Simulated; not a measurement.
**C (Diamond) under biaxial strain, [111] free**

How do the gap, the valleys and the masses of C (Diamond) change in a film strained to its substrate, grown along [111]? The cell was relaxed beforehand at this level; its volume lies 0.5 % under that of the starting entry.

Main program and level: unnamed code; DFT r2SCAN, scalar-relativistic, plane waves, PAW; PAW set soft_1.

Most raw output is cut from this account.

## (1) The starting structure

The structure is cubic, space group Fd-3m (No. 227). The conventional cell has a = 3.560 Å, b = 3.560 Å, c = 3.560 Å, α = 90.00°, β = 90.00°, γ = 90.00°. Nearest to C lie 4 C at 1.54 Å.

## (2) Tighter thresholds

The runs that follow take small differences, which need a base closer to rest than an ordinary relaxation gives.

The input, input.yaml:

```yaml
crystal:
  lattice:
    - [0.0, 1.7801444818, 1.7801444818]
    - [1.7801444818, 0.0, 1.7801444818]
    - [1.7801444818, 1.7801444818, 0.0]
  atoms:
    - { symbol: C, position: [0.5, 0.5, 0.5] }
    - { symbol: C, position: [0.75, 0.75, 0.75] }
kpoints:
  mp_grid: { grid: [8, 8, 8] }
hamiltonian:
  xc: r2scan
  pseudopotentials: { kind: paw, paw: { folder: soft_1 } }
scf:
  occupations: { method: fixed }
output:
  forces: true
  stress: true
  eigenvalues: true
relax:
  adjacent_minimum: "off"
  f_tol: 0.001
  max_steps: 60
  cell: { stress_tol: 0.01 }
```

On the command line:

```
$ dft run input.yaml --threads 4 --pin off --max-ram 9216MiB --backend cpu --events-out ev --progress --plain --runs-dir out
```

Elapsed: 1.2 s, on 4 threads of Intel Xeon at 2.70GHz, shared host; peak memory 0.32 GiB; 2.6 s of CPU time.

Little changed from the start: no atom moved by 0.005 Å and no cell edge by 0.1 %.

A gap read on the k-mesh alone can miss the band edges.

This step gave:

| Quantity | Value |
| --- | --- |
| free energy | -503.1061 eV |
| pressure | 0.003071 GPa |
| energy per atom | -251.5531 eV |
| volume per atom | 5.641 Å³/atom |
| VBM k | 0, 0, 0 |
| CBM k | 0, 0.375, 0.375 |
| gap on the ground-state mesh | 4.365 eV |
| direct gap on the ground-state mesh | 5.893 eV |

## (3) Cell, strain +0 %

A single point: the atoms stay put, and the electrons are solved self-consistently.

The unstrained member of the series.

input.yaml, the sections that differ from step 2:

```yaml
scf:
  occupations: { method: gaussian, width: 0.02 }
# crystal, kpoints, hamiltonian, output: as in step 2
# relax: removed
```

Elapsed: 1.1 s, on 4 threads; peak memory 0.31 GiB; 1.5 s of CPU time.

The pressure is 0.00 GPa.

The run ends at a pressure of 0.00 GPa.

## (4) Band edges, strain +0 %

The curvature is taken from levels at small steps around each extremum, in 13 directions and at two step lengths.

input.yaml, the sections that differ from step 3:

```yaml
scf:
  occupations: { method: gaussian, width: 0.01 }
  n_extra_bands: 8
output:
  eigenvalues: true
  eigenstates:
    kpoints:
      - [0.0, 0.361855118, 0.361855118]
      - [0.0, 0.364121669, 0.364121669]
      - [0.00226655, 0.361855118, 0.364121669]
      - [0.00226655, 0.364121669, 0.361855118]
      - [0.001602693, 0.363457812, 0.365060505]
      - [-0.001602693, 0.363457812, 0.361855118]
      - [0.001602693, 0.365060505, 0.363457812]
      - [-0.001602693, 0.361855118, 0.363457812]
      [... 98 more points cut here ...]
checkpoint:
  read: start.run
  write: ck
  compress: false
  write_wavefunctions: false
  write_every: 100000
# crystal, kpoints, hamiltonian: as in step 3
```

Wall time 2.8 s (4 threads); peak memory 0.28 GiB; 2.3 s of CPU time.

Principal masses from central differences at 0.008 and 0.03 1/Å; none where several bands meet, where no mass tensor could be fitted or where the gap at the point is too small for a parabola. Band extrema:

| band | point | k1 | k2 | k3 | valleys in the zone | degeneracy | E - E_VBM (eV) | direct gap there (eV) | m1 (m_e) | m2 (m_e) | m3 (m_e) | DOS mass of one valley (m_e) | conductivity mass (m_e) | non-parabolicity (1/eV) |
| --- | --- | --- | --- | --- | --- | --- | --- | --- | --- | --- | --- | --- | --- | --- |
| conduction | Γ-X | 0 | 0.3619 | 0.3619 | 6 | 1 | 4.36 | 10.32 | 0.275 | 0.275 | 1.56 | 0.491 | 0.379 | - |
| valence | Γ | 0 | 0 | 0 | 1 | 3 | 0 | 5.893 | - | - | - | - | - | - |

The gap is 4.360 eV.

## (5) Cell, strain -0.5 %

The strain in the plane is imposed. The free axis is adjusted in a few runs until its stress vanishes, with the ions relaxed where symmetry leaves them free; the last run is shown.

input.yaml, the sections that differ from step 4:

```yaml
crystal:
  lattice:
    - [0.0065282658, 1.7777720252, 1.7777720252]
    - [1.7777720252, 0.0065282658, 1.7777720252]
    - [1.7777720252, 1.7777720252, 0.0065282658]
  atoms:
    - { symbol: C, position: [0.5, 0.5, 0.5] }
    - { symbol: C, position: [0.75, 0.75, 0.75] }
scf:
  occupations: { method: gaussian, width: 0.02 }
output:
  forces: true
  stress: true
  eigenvalues: true
relax:
  adjacent_minimum: "off"
  f_tol: 0.001
  max_steps: 60
# kpoints, hamiltonian: as in step 4
# checkpoint: removed
```

It took 2.3 s on 4 threads; peak memory 0.33 GiB; 6.5 s of CPU time.

Hardly anything moved in the relaxation; the energy changed by under 0.2 meV an atom.

With a free strain of +0.05 %, built into this cell, the stress on the free axis is gone.

## (6) Band edges, strain -0.5 %

The input, input.yaml:

```yaml
crystal:
  lattice:
    - [0.0065282658, 1.7777720252, 1.7777720252]
    - [1.7777720252, 0.0065282658, 1.7777720252]
    - [1.7777720252, 1.7777720252, 0.0065282658]
  atoms:
    - { symbol: C, position: [0.5000311541, 0.5000311541, 0.5000311541] }
    - { symbol: C, position: [0.7499688459, 0.7499688459, 0.7499688459] }
kpoints:
  mp_grid: { grid: [8, 8, 8] }
hamiltonian:
  xc: r2scan
  pseudopotentials: { kind: paw, paw: { folder: soft_1 } }
scf:
  occupations: { method: gaussian, width: 0.01 }
  n_extra_bands: 8
output:
  eigenvalues: true
  eigenstates:
    kpoints:
      - [-0.000837336, 0.361774226, 0.361774226]
      - [-0.000829024, 0.364037756, 0.364037756]
      - [0.001426194, 0.361782538, 0.364037756]
      - [0.001426194, 0.364037756, 0.361782538]
      - [0.000769099, 0.363380661, 0.364975341]
      - [-0.002432016, 0.363368906, 0.361774226]
      - [0.000769099, 0.364975341, 0.363380661]
      - [-0.002432016, 0.361774226, 0.363368906]
      [... 98 more points cut here ...]
checkpoint:
  read: start.run
  write: ck
  compress: false
  write_wavefunctions: false
  write_every: 100000
```

Elapsed: 1.2 s, on 4 threads; peak memory 0.29 GiB.

Principal masses from central differences at 0.008 and 0.03 1/Å; none where several bands meet, where no mass tensor could be fitted or where the gap at the point is too small for a parabola. Band extrema:

```csv
band,point,k1,k2,k3,valleys in the zone,degeneracy,E - E_VBM (eV),direct gap there (eV),m1 (m_e),m2 (m_e),m3 (m_e),DOS mass of one valley (m_e),conductivity mass (m_e),non-parabolicity (1/eV)
conduction,Γ-X,-8.00e-4,0.3618,0.3618,6,1,4.377,10.36,0.267,0.284,1.57,0.492,0.379,-
valence,Γ,0,0,0,1,2,0,5.804,-,-,-,-,-,-
```

The gap is 4.377 eV, +17 meV against the first member of the series.

## (7) Cell, strain +0.5 %

input.yaml, the sections that differ from step 6:

```yaml
crystal:
  lattice:
    - [-0.0065030203, 1.7825421839, 1.7825421839]
    - [1.7825421839, -0.0065030203, 1.7825421839]
    - [1.7825421839, 1.7825421839, -0.0065030203]
  atoms:
    - { symbol: C, position: [0.5, 0.5, 0.5] }
    - { symbol: C, position: [0.75, 0.75, 0.75] }
scf:
  occupations: { method: gaussian, width: 0.02 }
output:
  forces: true
  stress: true
  eigenvalues: true
relax:
  adjacent_minimum: "off"
  f_tol: 0.001
  max_steps: 60
# kpoints, hamiltonian: as in step 6
# checkpoint: removed
```

Elapsed: 2.4 s, on 4 threads; peak memory 0.33 GiB.

Hardly anything moved in the relaxation; the energy changed by under 0.2 meV an atom.

With a free strain of -0.05 %, built into this cell, the stress on the free axis is gone.

## (8) Band edges, strain +0.5 %

The input, input.yaml:

```yaml
crystal:
  lattice:
    - [-0.0065030203, 1.7825421839, 1.7825421839]
    - [1.7825421839, -0.0065030203, 1.7825421839]
    - [1.7825421839, 1.7825421839, -0.0065030203]
  atoms:
    - { symbol: C, position: [0.4999747959, 0.4999747959, 0.4999747959] }
    - { symbol: C, position: [0.7500252041, 0.7500252041, 0.7500252041] }
kpoints:
  mp_grid: { grid: [8, 8, 8] }
hamiltonian:
  xc: r2scan
  pseudopotentials: { kind: paw, paw: { folder: soft_1 } }
scf:
  occupations: { method: gaussian, width: 0.01 }
  n_extra_bands: 8
output:
  eigenvalues: true
  eigenstates:
    kpoints:
      - [0.000797505, 0.362025312, 0.362025312]
      - [0.000789225, 0.364294915, 0.364294915]
      - [0.003067108, 0.362017032, 0.364294915]
      - [0.003067108, 0.364294915, 0.362017032]
      - [0.002396502, 0.363624309, 0.365235015]
      - [-0.000813202, 0.363636018, 0.362025312]
      - [0.002396502, 0.365235015, 0.363624309]
      - [-0.000813202, 0.362025312, 0.363636018]
      [... 98 more points cut here ...]
checkpoint:
  read: start.run
  write: ck
  compress: false
  write_wavefunctions: false
  write_every: 100000
```

Run time: 1 s. Hardware: 4 threads; peak memory 0.29 GiB.

Principal masses from central differences at 0.008 and 0.03 1/Å; none where several bands meet, where no mass tensor could be fitted or where the gap at the point is too small for a parabola; none for the valence maximum, since another band lies close below it and the curvature changes within a few kT or between the two step lengths. Band extrema:

```
      band  point       k1     k2     k3  valleys in the zone  degeneracy  E - E_VBM (eV)  direct gap there (eV)  m1 (m_e)  m2 (m_e)  m3 (m_e)  DOS mass of one valley (m_e)  conductivity mass (m_e)  non-parabolicity (1/eV)
conduction    Γ-X  8.00e-4  0.362  0.362                    6           1           4.331                  10.21     0.267     0.284      1.56                         0.491                     0.38                        -
   valence      Γ        0      0      0                    1           1               0                  5.807         -         -         -                             -                        -                        -
```

The gap is 4.331 eV, -29 meV against the first member of the series.

## (9) Cell, strain -1 %

input.yaml, the sections that differ from step 8:

```yaml
crystal:
  lattice:
    - [0.0130434253, 1.7753864623, 1.7753864623]
    - [1.7753864623, 0.0130434253, 1.7753864623]
    - [1.7753864623, 1.7753864623, 0.0130434253]
  atoms:
    - { symbol: C, position: [0.5, 0.5, 0.5] }
    - { symbol: C, position: [0.75, 0.75, 0.75] }
scf:
  occupations: { method: gaussian, width: 0.02 }
output:
  forces: true
  stress: true
  eigenvalues: true
relax:
  adjacent_minimum: "off"
  f_tol: 0.001
  max_steps: 60
# kpoints, hamiltonian: as in step 8
# checkpoint: removed
```

The job ended after 2.8 s (4 threads; peak memory 0.33 GiB; 7.8 s of CPU time).

Hardly anything moved in the relaxation; the energy changed by under 0.2 meV an atom.

With a free strain of +0.10 %, built into this cell, the stress on the free axis is gone.

## (10) Band edges, strain -1 %

The input, input.yaml:

```yaml
crystal:
  lattice:
    - [0.0130434253, 1.7753864623, 1.7753864623]
    - [1.7753864623, 0.0130434253, 1.7753864623]
    - [1.7753864623, 1.7753864623, 0.0130434253]
  atoms:
    - { symbol: C, position: [0.5000683345, 0.5000683345, 0.5000683345] }
    - { symbol: C, position: [0.7499316655, 0.7499316655, 0.7499316655] }
kpoints:
  mp_grid: { grid: [8, 8, 8] }
hamiltonian:
  xc: r2scan
  pseudopotentials: { kind: paw, paw: { folder: soft_1 } }
scf:
  occupations: { method: gaussian, width: 0.01 }
  n_extra_bands: 8
output:
  eigenvalues: true
  eigenstates:
    kpoints:
      - [-0.001698294, 0.362471161, 0.362471161]
      - [-0.001681687, 0.364731653, 0.364731653]
      - [0.000562198, 0.362487768, 0.364731653]
      - [0.000562198, 0.364731653, 0.362487768]
      - [-8.8141e-05, 0.364081314, 0.36566798]
      - [-0.00328496, 0.364057827, 0.362471161]
      - [-8.8141e-05, 0.36566798, 0.364081314]
      - [-0.00328496, 0.362471161, 0.364057827]
      [... 98 more points cut here ...]
checkpoint:
  read: start.run
  write: ck
  compress: false
  write_wavefunctions: false
  write_every: 100000
```

It took 1.1 s on 4 threads; peak memory 0.29 GiB.

Principal masses from central differences at 0.008 and 0.03 1/Å; none where several bands meet, where no mass tensor could be fitted or where the gap at the point is too small for a parabola. Band extrema:

```
      band  point       k1      k2      k3  valleys in the zone  degeneracy  E - E_VBM (eV)  direct gap there (eV)  m1 (m_e)  m2 (m_e)  m3 (m_e)  DOS mass of one valley (m_e)  conductivity mass (m_e)  non-parabolicity (1/eV)
conduction    Γ-X  -0.0017  0.3625  0.3625                    6           1           4.389                  10.41     0.259     0.294      1.59                         0.495                     0.38                        -
   valence      Γ        0       0       0                    1           2               0                  5.708         -         -         -                             -                        -                        -
```

The gap is 4.389 eV, +29 meV against the first member of the series.

## (11) Cell, strain +1 %

input.yaml, the sections that differ from step 10:

```yaml
crystal:
  lattice:
    - [-0.0129972337, 1.7849486929, 1.7849486929]
    - [1.7849486929, -0.0129972337, 1.7849486929]
    - [1.7849486929, 1.7849486929, -0.0129972337]
  atoms:
    - { symbol: C, position: [0.5, 0.5, 0.5] }
    - { symbol: C, position: [0.75, 0.75, 0.75] }
scf:
  occupations: { method: gaussian, width: 0.02 }
output:
  forces: true
  stress: true
  eigenvalues: true
relax:
  adjacent_minimum: "off"
  f_tol: 0.001
  max_steps: 60
# kpoints, hamiltonian: as in step 10
# checkpoint: removed
```

It took 2.6 s on 4 threads; peak memory 0.33 GiB.

With a free strain of -0.10 %, built into this cell, the stress on the free axis is gone.

## (12) Band edges, strain +1 %

The input, input.yaml:

```yaml
crystal:
  lattice:
    - [-0.0129972337, 1.7849486929, 1.7849486929]
    - [1.7849486929, -0.0129972337, 1.7849486929]
    - [1.7849486929, 1.7849486929, -0.0129972337]
  atoms:
    - { symbol: C, position: [0.4999552571, 0.4999552571, 0.4999552571] }
    - { symbol: C, position: [0.7500447429, 0.7500447429, 0.7500447429] }
kpoints:
  mp_grid: { grid: [8, 8, 8] }
hamiltonian:
  xc: r2scan
  pseudopotentials: { kind: paw, paw: { folder: soft_1 } }
scf:
  occupations: { method: gaussian, width: 0.01 }
  n_extra_bands: 8
output:
  eigenvalues: true
  eigenstates:
    kpoints:
      - [0.001544692, 0.362893201, 0.362893201]
      - [0.001528143, 0.365165868, 0.365165868]
      - [0.003817359, 0.362876652, 0.365165868]
      - [0.003817359, 0.365165868, 0.362876652]
      - [0.003140008, 0.364488517, 0.366107238]
      - [-7.4028e-05, 0.364511921, 0.362893201]
      - [0.003140008, 0.366107238, 0.364488517]
      - [-7.4028e-05, 0.362893201, 0.364511921]
      [... 98 more points cut here ...]
checkpoint:
  read: start.run
  write: ck
  compress: false
  write_wavefunctions: false
  write_every: 100000
```

Run time: 1.1 s. Hardware: 4 threads; peak memory 0.29 GiB.

Principal masses from central differences at 0.008 and 0.03 1/Å; none where several bands meet, where no mass tensor could be fitted or where the gap at the point is too small for a parabola; none for the valence maximum, since another band lies close below it and the curvature changes within a few kT or between the two step lengths. Band extrema:

```
      band  point      k1      k2      k3  valleys in the zone  degeneracy  E - E_VBM (eV)  direct gap there (eV)  m1 (m_e)  m2 (m_e)  m3 (m_e)  DOS mass of one valley (m_e)  conductivity mass (m_e)  non-parabolicity (1/eV)
conduction    Γ-X  0.0015  0.3629  0.3629                    6           1           4.304                  10.09      0.26     0.293      1.57                         0.493                     0.38                        -
   valence      Γ       0       0       0                    1           1               0                  5.726         -         -         -                             -                        -                        -
```

The gap is 4.304 eV, -56 meV against the first member of the series.

## (13) Cell, strain -1.5 %

input.yaml, the sections that differ from step 12:

```yaml
crystal:
  lattice:
    - [0.019579494, 1.7730218086, 1.7730218086]
    - [1.7730218086, 0.019579494, 1.7730218086]
    - [1.7730218086, 1.7730218086, 0.019579494]
  atoms:
    - { symbol: C, position: [0.5, 0.5, 0.5] }
    - { symbol: C, position: [0.75, 0.75, 0.75] }
scf:
  occupations: { method: gaussian, width: 0.02 }
output:
  forces: true
  stress: true
  eigenvalues: true
relax:
  adjacent_minimum: "off"
  f_tol: 0.001
  max_steps: 60
# kpoints, hamiltonian: as in step 12
# checkpoint: removed
```

It took 3.3 s on 4 threads; peak memory 0.33 GiB; 8.8 s of CPU time.

With a free strain of +0.15 %, built into this cell, the stress on the free axis is gone.

## (14) Band edges, strain -1.5 %

The input, input.yaml:

```yaml
crystal:
  lattice:
    - [0.019579494, 1.7730218086, 1.7730218086]
    - [1.7730218086, 0.019579494, 1.7730218086]
    - [1.7730218086, 1.7730218086, 0.019579494]
  atoms:
    - { symbol: C, position: [0.5001118713, 0.5001118713, 0.5001118713] }
    - { symbol: C, position: [0.7498881287, 0.7498881287, 0.7498881287] }
kpoints:
  mp_grid: { grid: [8, 8, 8] }
hamiltonian:
  xc: r2scan
  pseudopotentials: { kind: paw, paw: { folder: soft_1 } }
scf:
  occupations: { method: gaussian, width: 0.01 }
  n_extra_bands: 8
output:
  eigenvalues: true
  eigenstates:
    kpoints:
      - [-0.002624959, 0.364147644, 0.364147644]
      - [-0.00260003, 0.366405125, 0.366405125]
      - [-0.000367478, 0.364172573, 0.366405125]
      - [-0.000367478, 0.366405125, 0.364172573]
      - [-0.001011051, 0.365761552, 0.367340205]
      - [-0.004203612, 0.365726296, 0.364147644]
      - [-0.001011051, 0.367340205, 0.365761552]
      - [-0.004203612, 0.364147644, 0.365726296]
      [... 98 more points cut here ...]
checkpoint:
  read: start.run
  write: ck
  compress: false
  write_wavefunctions: false
  write_every: 100000
```

Elapsed: 1.2 s, on 4 threads; peak memory 0.29 GiB.

Principal masses from central differences at 0.008 and 0.03 1/Å; none where several bands meet, where no mass tensor could be fitted or where the gap at the point is too small for a parabola. Band extrema:

```
      band  point       k1      k2      k3  valleys in the zone  degeneracy  E - E_VBM (eV)  direct gap there (eV)  m1 (m_e)  m2 (m_e)  m3 (m_e)  DOS mass of one valley (m_e)  conductivity mass (m_e)  non-parabolicity (1/eV)
conduction    Γ-X  -0.0026  0.3641  0.3641                    6           1           4.396                  10.46      0.25     0.302      1.53                         0.488                    0.377                        -
   valence      Γ        0       0       0                    1           2               0                  5.606         -         -         -                             -                        -                        -
```

The gap is 4.396 eV, +36 meV against the first member of the series.

[end of part 1 of 2]

[Launcher and loader lines and one remark on files are left out of these logs.]

[Logs are printed without paths, hosts, clocks, repeated set-up lines and the standing remarks that a program may print on its own settings, such as how far it seeks lower states.]

[Hosts, paths, dates, database ids (printed as entryN), source tags and the programs' standing remarks are cut or masked in the printed files.]
